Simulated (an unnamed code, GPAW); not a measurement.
# TiO2 (model structure) sheet: optical absorption

Wanted: the polarisability per area and the absorbance of a TiO2 (model structure) sheet. The structure is a model built here, which may or may not match a known phase. The cell is first relaxed with the unnamed code.

Program: GPAW 26.7.0. Level of theory: DFT, PBE, plane-wave PAW (GPAW data sets), scalar-relativistic, RPA, optical limit. Results are calculated unless marked as measured.

**1. Set-up**

The cell holds 3 atoms: 1 Ti and 2 O. Cell: a = 2.765 Å, b = 2.765 Å, c = 28.414 Å, α = 90.0°, β = 90.0°, γ = 120.0°. All S replaced by O in a single layer of TiS2. Vacuum lies along c. The height across the vacuum is the one that the program set for its solve, not the one typed.

**2. Relaxation**

Spectra hang on bond lengths, so the cell is first brought to its minimum.

This step: DFT, PBE, plane-wave PAW, default files, scalar-relativistic, relaxation (unnamed code).

Contents of input.yaml:

```yaml
crystal:
  lattice:
    - [2.76464216, 0.0, 0.0]
    - [-1.38232108, 2.39425035, 0.0]
    - [0.0, 0.0, 18.8475]
  atoms:
    - { symbol: Ti, position: [0.0, 0.0, 0.5] }
    - { symbol: O, position: [0.33333333, 0.66666667, 0.43879176] }
    - { symbol: O, position: [0.66666667, 0.33333333, 0.56120824] }
  periodic: [true, true, false]
kpoints:
  mp_grid: { grid: [9, 9, 1] }
scf:
  occupations: { method: fermi_dirac, width: 0.05 }
hamiltonian:
  xc: pbe
output:
  forces: true
  stress: true
  write_density: true
  write_potential: true
  elf: true
  volumetric_format: npy
relax:
  f_tol: 0.02
  max_steps: 50
  cell: {}
```

Command:

```
$ dft run input.yaml --threads 1 --pin off --max-ram 4096MiB --backend cpu --events-out ev --progress --plain --runs-dir out
```

Numbers of over 12 decimals in the logs are rounded to 6 here.

What it wrote:

```text
Warning: crystal.periodic: the lattice vector that does not repeat stood 0.000° off the slab's normal, 18.848 Å along it as the deck builds it. The run solves the slab on a vector along the normal, 28.414 Å long, with every atom where it was (on the deck's vector they left 16.54 Å outside them, and the widest stretch free of ions among them is 1.15 Å). A fractional position that the run reports is one of the run's ce [...]
crystal.periodic: the lattice vector that does not repeat stood 0.000° off the slab's normal, 18.848 Å along it as the deck builds it. The run solves the slab on a vector along the normal, 28.414 Å long, with every atom where it was (on the deck's vector they left 16.54 Å outside them, and the widest stretch free of ions among them is 1.15 Å). A fractional position that the run reports is one of the run's cell, which [...]
Engine: dft, aarch64-unknown-linux-gnu
Pseudopotentials: kind: paw
Pseudopotential: Ti, paw, valence charge 12, recommended cutoff 420 eV (normal), Ti.paw
Pseudopotential: O, paw, valence charge 6, recommended cutoff 420 eV (normal), O.paw
Functional definition: PBE
  parameter kappa = 0.804
  parameter beta = 0.066725
  exchange = pbe_x(kappa = kappa, mu = beta*pi^2/3)
  correlation = pbe_c(beta = beta)
Crystal: 3 atoms, lattice volume = 188.082 Å³
Basis set: ecut = 420 eV, 3659 PW (Γ), exchange–correlation on 40×40×384 points (8 copies of the dense FFT grid, shifted against one another)
Bands: 16, of which v1, the nominal top of the filled ones, is band 12 counted from 1 (11 counted from 0)
Symmetry: 12 space group operations
Space group: P-3m1 (ITA 164), of the structure as read, at distance tolerance 5.7e-5 Å
k-points: 12 of 81
Non-local potential: Ti, projectors of the file, l = 0: 3, l = 1: 2, l = 2: 3, l = 3: 1
Non-local potential: O, projectors of the file, l = 0: 2, l = 1: 2, l = 2: 1
PAW form: soft (Blöchl's): semilocal exchange-correlation on the pseudo side does not see the compensation charge
PAW one-centre angular grid: Ti, 590 points (default); XC on 64 Gauss nodes
PAW one-centre angular grid: O, 110 points (default); XC on 64 Gauss nodes
Initial density: superposition of atomic densities (neutral atoms: chi_scale 0, normalization atom), corrected by the library's trained network
Initial wavefunctions: pseudopotential atomic-orbital guess
Functional: x = pbe(κ = 0.804, μ = 0.219515), c = pbe(β = 0.066725)
SCF iter   1: F=—  HF=-3637.476836 eV  |F-HF|=—  |Δ(HF+E_count)|=         —  Δρ=4.00e-3  dr2=3.47e-2  ethr=1.77e-3  ⟨swp⟩=12.1  Hψ=1721  notcnv=0
preconditioner: auto → none  [insulator: Δε(μ)=1.881 eV  Ē_g=10.126 eV  σ=0.050 eV  W_gap=1.00  n_scr=16 (ndim 8)  ℏωp=10.8 eV  f_vac=0.814  D(μ)=0.00/eV (n_scr^D=0)  ε∞_Penn≈2.1]
SCF iter   2: F=—  HF=-3637.493811 eV  |F-HF|=—  |Δ(HF+E_count)|=   1.70e-2  Δρ=7.47e-3  dr2=1.37e-1  ethr=1.45e-4  ⟨swp⟩=3.9  Hψ=611  notcnv=0
SCF iter   3: F=—  HF=-3637.472399 eV  |F-HF|=—  |Δ(HF+E_count)|=   2.14e-2  Δρ=6.79e-4  dr2=4.28e-4  ethr=1.45e-4  ⟨swp⟩=3.6  Hψ=412  notcnv=0
SCF iter   4: F=—  HF=-3637.472714 eV  |F-HF|=—  |Δ(HF+E_count)|=   3.16e-4  Δρ=1.83e-4  dr2=3.76e-5  ethr=1.79e-6  ⟨swp⟩=4.2  Hψ=483  notcnv=0
SCF iter   5: F=—  HF=-3637.472755 eV  |F-HF|=—  |Δ(HF+E_count)|=   4.03e-5  Δρ=5.42e-5  dr2=2.79e-6  ethr=1.57e-7  ⟨swp⟩=3.2  Hψ=418  notcnv=0
SCF iter   6: F=—  HF=-3637.472757 eV  |F-HF|=—  |Δ(HF+E_count)|=   2.46e-6  Δρ=2.12e-5  dr2=7.27e-7  ethr=1.16e-8  ⟨swp⟩=3.5  Hψ=448  notcnv=0
SCF iter   7: F=—  HF=-3637.472757 eV  |F-HF|=—  |Δ(HF+E_count)|=   3.06e-7  Δρ=9.57e-6  dr2=1.05e-7  ethr=3.03e-9  ⟨swp⟩=3.6  Hψ=431  notcnv=0
SCF iter   8: F=-3637.472757 eV  HF=-3637.472757 eV  |F-HF|=3.31e-9  |Δ(HF+E_count)|=   4.43e-8  Δρ=1.88e-6  dr2=3.91e-9  ethr=4.17e-10  ⟨swp⟩=14.8  Hψ=1748  notcnv=0
SCF 1 converged in 8 iterations: F = -3637.472757 eV  dr2 = 3.91e-9
  greatest PAW one-centre occupation: 0.999 electrons in one spin orbital (limit 2), on the Ti atom at site 0 (counted from 0), in its partial waves of l = 0
relax step   1: F+E_penalty+E_count = -3637.47275682 eV  Δ(F+E_penalty+E_count) = +0.000e0 eV  max|allowed force component| = 2.087e0 eV/Å  Δτ_max = 0.0000 Å  P = +15.157 N/m  Ω = 188.082 Å³  fix = [c, alpha, beta]  reactions: c +0.000 N/m  (8 SCF iters, dr2 threshold 1.00e-7 eV, accepted)
Crystal: 3 atoms, lattice volume = 206.754 Å³
Basis set: ecut = 420 eV, 4031 PW (Γ), exchange–correlation on 40×40×384 points (8 copies of the dense FFT grid, shifted against one another)
Initial density: handed on by an earlier stage of this run
Initial wavefunctions: those handed on with the density
iter 1 solved again at ethr=3.64e-4 eV; its pass at ethr=3.10e-3 eV (dr2=8.74e-2 eV) is discarded
SCF iter   1: F=—  HF=-3638.214849 eV  |F-HF|=—  |Δ(HF+E_count)|=         —  Δρ=6.28e-3  dr2=8.80e-2  ethr=3.64e-4  ⟨swp⟩=2.5  Hψ=2056  notcnv=0
preconditioner: auto → none  [insulator: Δε(μ)=2.885 eV  Ē_g=10.167 eV  σ=0.050 eV  W_gap=1.00  n_scr=16 (ndim 8)  ℏωp=10.3 eV  f_vac=0.825  D(μ)=0.00/eV (n_scr^D=0)  ε∞_Penn≈2.0]
SCF iter   2: F=—  HF=-3638.195260 eV  |F-HF|=—  |Δ(HF+E_count)|=   1.96e-2  Δρ=4.73e-3  dr2=4.34e-2  ethr=3.64e-4  ⟨swp⟩=2.9  Hψ=375  notcnv=0
SCF iter   3: F=—  HF=-3638.194306 eV  |F-HF|=—  |Δ(HF+E_count)|=   9.53e-4  Δρ=3.93e-3  dr2=3.78e-2  ethr=1.81e-4  ⟨swp⟩=3.2  Hψ=431  notcnv=0
SCF iter   4: F=—  HF=-3638.188278 eV  |F-HF|=—  |Δ(HF+E_count)|=   6.03e-3  Δρ=9.25e-4  dr2=9.61e-4  ethr=1.57e-4  ⟨swp⟩=2.5  Hψ=341  notcnv=0
SCF iter   5: F=—  HF=-3638.188380 eV  |F-HF|=—  |Δ(HF+E_count)|=   1.02e-4  Δρ=1.64e-4  dr2=1.90e-5  ethr=4.01e-6  ⟨swp⟩=3.2  Hψ=415  notcnv=0
SCF iter   6: F=—  HF=-3638.188461 eV  |F-HF|=—  |Δ(HF+E_count)|=   8.09e-5  Δρ=3.30e-5  dr2=8.34e-7  ethr=7.91e-8  ⟨swp⟩=3.1  Hψ=391  notcnv=0
SCF iter   7: F=-3638.188461 eV  HF=-3638.188461 eV  |F-HF|=6.65e-8  |Δ(HF+E_count)|=   4.34e-7  Δρ=1.17e-5  dr2=1.51e-7  ethr=1.25e-9  ⟨swp⟩=15.7  Hψ=1850  notcnv=0
SCF 2 converged in 7 iterations: F = -3638.188461 eV  dr2 = 1.51e-7
relax step   2: F+E_penalty+E_count = -3638.18846095 eV  Δ(F+E_penalty+E_count) = -7.157e-1 eV  max|allowed force component| = 3.888e-1 eV/Å  Δτ_max = 0.1326 Å  P = +5.188 N/m  Ω = 206.754 Å³  energy of the carried Pulay correction = -1.416e-2 eV  fix = [c, alpha, beta]  reactions: c +0.000 N/m  (7 SCF iters, dr2 threshold 3.00e-7 eV, accepted)
Crystal: 3 atoms, lattice volume = 215.029 Å³
Basis set: ecut = 420 eV, 4115 PW (Γ), exchange–correlation on 40×40×384 points (8 copies of the dense FFT grid, shifted against one another)
[...]
SCF iter   4: F=—  HF=-3638.254927 eV  |F-HF|=—  |Δ(HF+E_count)|=   6.86e-5  Δρ=2.66e-4  dr2=8.06e-5  ethr=3.22e-6  ⟨swp⟩=3.1  Hψ=394  notcnv=0
SCF iter   5: F=—  HF=-3638.254975 eV  |F-HF|=—  |Δ(HF+E_count)|=   4.73e-5  Δρ=9.78e-5  dr2=1.57e-5  ethr=3.36e-7  ⟨swp⟩=3.2  Hψ=423  notcnv=0
SCF iter   6: F=—  HF=-3638.254974 eV  |F-HF|=—  |Δ(HF+E_count)|=   5.70e-7  Δρ=3.01e-5  dr2=1.43e-6  ethr=6.56e-8  ⟨swp⟩=2.7  Hψ=297  notcnv=0
SCF iter   7: F=-3638.254974 eV  HF=-3638.254974 eV  |F-HF|=3.73e-9  |Δ(HF+E_count)|=   1.02e-7  Δρ=4.04e-6  dr2=1.08e-8  ethr=1.25e-9  ⟨swp⟩=15.2  Hψ=1857  notcnv=0
SCF 3 converged in 7 iterations: F = -3638.254974 eV  dr2 = 1.08e-8
relax step   3: F+E_penalty+E_count = -3638.25497408 eV  Δ(F+E_penalty+E_count) = -6.651e-2 eV  max|allowed force component| = 6.054e-2 eV/Å  Δτ_max = 0.0453 Å  P = +1.251 N/m  Ω = 215.029 Å³  energy of the carried Pulay correction = -2.001e-2 eV  fix = [c, alpha, beta]  reactions: c +0.000 N/m  (7 SCF iters, dr2 threshold 3.00e-7 eV, accepted)
[...]
relax step   4: F+E_penalty+E_count = -3638.25618185 eV  Δ(F+E_penalty+E_count) = -1.208e-3 eV  max|allowed force component| = 3.218e-2 eV/Å  Δτ_max = 0.0035 Å  P = +0.199 N/m  Ω = 216.735 Å³  energy of the carried Pulay correction = -2.119e-2 eV  fix = [c, alpha, beta]  reactions: c +0.000 N/m  (5 SCF iters, dr2 threshold 3.00e-7 eV, accepted)
[...]
relax step   5: F+E_penalty+E_count = -3638.25611807 eV  Δ(F+E_penalty+E_count) = +6.378e-5 eV  max|allowed force component| = 2.030e-3 eV/Å  Δτ_max = 0.0009 Å  P = +0.004 N/m  Ω = 216.940 Å³  energy of the carried Pulay correction = -2.133e-2 eV  fix = [c, alpha, beta]  reactions: c +0.000 N/m  (5 SCF iters, dr2 threshold 6.56e-8 eV, accepted)
[...]
relax step   6: F+E_penalty+E_count = -3638.31387255 eV  Δ(F+E_penalty+E_count) = -5.775e-2 eV  max|allowed force component| = 1.524e-3 eV/Å  Δτ_max = 0.0000 Å  P = +1.407 N/m  Ω = 216.940 Å³  fix = [c, alpha, beta]  reactions: c +0.000 N/m  stress off target by 1.41e0 N/m on what of the cell is left free  SCF on the basis re-selected at this cell (its energy is not comparable with the rows above)  (9 SCF iters)
[...]
relax step   7: F+E_penalty+E_count = -3638.31646480 eV  Δ(F+E_penalty+E_count) = -2.592e-3 eV  max|allowed force component| = 5.939e-4 eV/Å  Δτ_max = 0.0070 Å  P = +0.210 N/m  Ω = 219.425 Å³  energy of the carried Pulay correction = -1.779e-3 eV  fix = [c, alpha, beta]  reactions: c +0.000 N/m  (6 SCF iters, dr2 threshold 3.00e-7 eV, accepted)
[...]
relax step   8: F+E_penalty+E_count = -3638.31622390 eV  Δ(F+E_penalty+E_count) = +2.409e-4 eV  max|allowed force component| = 2.630e-3 eV/Å  Δτ_max = 0.0011 Å  P = -0.010 N/m  Ω = 219.877 Å³  energy of the carried Pulay correction = -2.121e-3 eV  fix = [c, alpha, beta]  reactions: c -0.000 N/m  (4 SCF iters, dr2 threshold 7.30e-8 eV, accepted)
iter 1 solved again at ethr=5.64e-8 eV; its pass at ethr=3.10e-3 eV (dr2=1.35e-5 eV) is discarded
SCF iter   1: F=—  HF=-3638.317526 eV  |F-HF|=—  |Δ(HF+E_count)|=         —  Δρ=7.09e-5  dr2=1.11e-6  ethr=5.64e-8  ⟨swp⟩=6.8  Hψ=2479  notcnv=0
preconditioner: auto → none  [insulator: Δε(μ)=2.754 eV  Ē_g=9.940 eV  σ=0.050 eV  W_gap=1.00  n_scr=16 (ndim 8)  ℏωp=10.0 eV  f_vac=0.823  D(μ)=0.00/eV (n_scr^D=0)  ε∞_Penn≈2.0]
SCF iter   2: F=—  HF=-3638.318034 eV  |F-HF|=—  |Δ(HF+E_count)|=   5.08e-4  Δρ=3.76e-5  dr2=1.18e-6  ethr=4.63e-9  ⟨swp⟩=3.0  Hψ=368  notcnv=0
SCF iter   3: F=—  HF=-3638.318180 eV  |F-HF|=—  |Δ(HF+E_count)|=   1.46e-4  Δρ=2.99e-5  dr2=1.15e-6  ethr=4.63e-9  ⟨swp⟩=2.9  Hψ=351  notcnv=0
SCF iter   4: F=—  HF=-3638.318309 eV  |F-HF|=—  |Δ(HF+E_count)|=   1.29e-4  Δρ=4.46e-6  dr2=5.89e-9  ethr=4.63e-9  ⟨swp⟩=2.6  Hψ=301  notcnv=0
SCF iter   5: F=—  HF=-3638.318326 eV  |F-HF|=—  |Δ(HF+E_count)|=   1.68e-5  Δρ=1.39e-6  dr2=2.00e-9  ethr=2.45e-11  ⟨swp⟩=3.9  Hψ=467  notcnv=0
SCF iter   6: F=—  HF=-3638.318326 eV  |F-HF|=—  |Δ(HF+E_count)|=   2.90e-7  Δρ=4.90e-7  dr2=1.34e-10  ethr=8.33e-12  ⟨swp⟩=3.0  Hψ=346  notcnv=0
SCF iter   7: F=-3638.318326 eV  HF=-3638.318326 eV  |F-HF|=4.10e-9  |Δ(HF+E_count)|=   2.74e-7  Δρ=6.38e-8  dr2=5.59e-12  ethr=1.00e-12  ⟨swp⟩=11.0  Hψ=1571  notcnv=0
SCF 9 converged in 7 iterations: F = -3638.318326 eV  dr2 = 5.59e-12
relax step   9: F+E_penalty+E_count = -3638.31832613 eV  Δ(F+E_penalty+E_count) = -2.102e-3 eV  max|allowed force component| = 2.642e-3 eV/Å  Δτ_max = 0.0000 Å  P = +0.008 N/m  Ω = 219.877 Å³  fix = [c, alpha, beta]  reactions: c +0.000 N/m  stress off target by 7.95e-3 N/m on what of the cell is left free  SCF on the basis re-selected at this cell (its energy is not comparable with the rows above)  (7 SCF iters)
basis re-selected at this cell: Δ(F+E_penalty+E_count) = -2.102e-3 eV, ΔP = +0.017 N/m vs the last step (what re-selecting the basis moved, of the pressure what is left beyond the Pulay correction that the steps carried, after the strain that the cell walked since its last selection, with what the two solves' SCF thresholds leave and, on support functions, any second-order correction that the steps lacked; it is no m [...]
WARN: The output density's exchange-correlation potential varies sharply where the density is thin. Do not read a vacuum level from v_tot or v_xc, or from such a field of the output density. On a cell that repeats whose density bears no net charge and no dipole along the vacuum's axis use v_es (v_loc + v_h of the components); under efield.dipole_correction with no amplitude use v_es + v_field, which holds any externa [...]
SCF converged after 7 iterations
Free energy (F): -3638.318326 eV
Harris-Foulkes:  -3638.318326 eV  (|F-HF|=4.10e-9)
Internal energy: -3638.318326 eV  (E = F + TS)
E sigma→0 (E₀):  -3638.318326 eV
Fermi energy:    -6.904794 eV
--- Per-component energies (eV) ---
  E_band       = -598.003086
  E_kinetic    = 622.117203
  E_local      = -42967.317555  (includes V_loc(G=0)·N_el)
  E_nonlocal   = 98.327652
  E_hartree    = 21099.033159
  E_xc         = -246.084056
  E_vxc        = -311.593203  (∫ρ·V_xc dr)
  E_paw        = -1360.703477  (= ΣΔE_a)
  E_vpaw       = -237.608712  (= ΣTr[D̂ρ^β])
  E_aug_tail   = 0.005133  (compensation charges beyond the density's cutoff)
  E_ewald      = 19116.303615
  E_smearing   = -0.000000  (= −TS)
  E_closure    = -0.000000  (closes the sum)
  Σ components = -3638.318326   (vs F -3638.318326, Δ=0.00e0)
--- Forces (eV/Å), atoms counted from 1 ---
  atom   1  Ti     0.00000000     0.00000000     0.00000000
  atom   2  O      0.00000000    -0.00000000     0.00264244
  atom   3  O      0.00000000     0.00000000    -0.00264244
  max |Σ_I F_I| component: 3.70e-17 eV/Å
--- 2D stress c σ (N/m, compression-positive) ---
        0.007948       0.000000      -0.000000
        0.000000       0.007948       0.000000
       -0.000000       0.000000       0.000000
  P = ½ c Tr σ = 0.0079 N/m
--- Band table (eV; the first three rows and the last of 12) ---
  k-point 0: bands = [... 8 lower, -11.9081, -8.9360, -8.4718, -8.4718, -5.5810, -5.5810, -3.8752, -1.3990]
  k-point 1: bands = [... 8 lower, -11.7560, -9.0834, -8.7291, -8.6722, -5.4238, -5.3041, -3.9248, -1.7977]
  k-point 2: bands = [... 8 lower, -11.3517, -10.1375, -9.1908, -8.3501, -5.2238, -4.8254, -4.0959, -2.3114]
  k-point 11: bands = [... 8 lower, -11.0604, -9.7225, -9.7225, -9.3609, -5.3714, -4.3064, -4.3064, -2.0044]
--- Relaxed structure (7 steps of the walk, 7 accepted, 2 SCFs on fresh bases) ---
  F+E_penalty+E_count = -3638.31832613 eV   max|allowed force component| = 2.642e-3 eV/Å   (the final SCF, on the basis selected at the relaxed cell)
  cell:  # Å, volume = 219.8765 Å³
    - [2.989195, 0.0, 0]
    - [-1.494597, 2.588719, 0]
    - [0, 0, 28.414489]
  atoms:
    - { symbol: Ti, position: [0, 0, 0.331653] }
    - { symbol: O, position: [0.333333, 0.666667, 0.297690] }
    - { symbol: O, position: [0.666667, 0.333333, 0.365616] }
```

Elapsed: 21 s, on 1 thread of Arm Neoverse V2, shared host; peak memory 0.42 GiB.

With the open boundary the program solves in a cell lengthened to 28.4 Å along the normal; volumes below are of that cell.

Step by step:

```tsv
step	energy less that of the first step (eV)	largest force component (eV/Å)	volume (Å³)
1	0.0000	2.0872	188.08
2	-0.7157	0.3888	206.75
3	-0.7822	0.0605	215.03
4	-0.7834	0.0322	216.73
5	-0.7834	0.0020	216.94
6*	-0.8411	0.0015	216.94
7	-0.8437	0.0006	219.42
8	-0.8435	0.0026	219.88
9*	-0.8456	0.0026	219.88
```

Relaxation steps marked * repeat the geometry before them on a plane-wave basis chosen anew for their cell, so energy and pressure can jump there.

Forces are held to the 12 operations that the run works with; a distortion that breaks them can't arise in this run.

```tsv
cell as run	before	after	change
a (Å)	2.765	2.989	+8.1 %
b (Å)	2.765	2.989	+8.1 %
```

The atoms that moved most (Å, along periodic axes as changes of fractional coordinates times the final cell, across vacuum about the mean position):

```tsv
atom	dx	dy	dz	length
O3	0.000	0.000	-0.189	0.189
O2	0.000	0.000	0.189	0.189
```

The relaxed structure:

```xyz
3
Lattice="2.9892 0.0000 0.0000 -1.4946 2.5887 0.0000 0.0000 0.0000 28.4145" Properties=species:S:1:pos:R:3
Ti    0.0000    0.0000    9.4237
O     0.0000    1.7258    8.4587
O     1.4946    0.8629   10.3888
```

The relaxation ends with a largest force component of 0.0026 eV/Å.

(Continued in part 2 of 2.)

[Machine, clock and banner lines and Python warnings are left out of the logs.]

[Logs are printed without paths, hosts, clocks, repeated set-up lines and the standing remarks that a program may print on its own settings, such as how far it seeks lower states.]

[Hosts, paths, dates, database ids (printed as entryN), source tags and the programs' standing remarks are cut or masked in the printed files.]
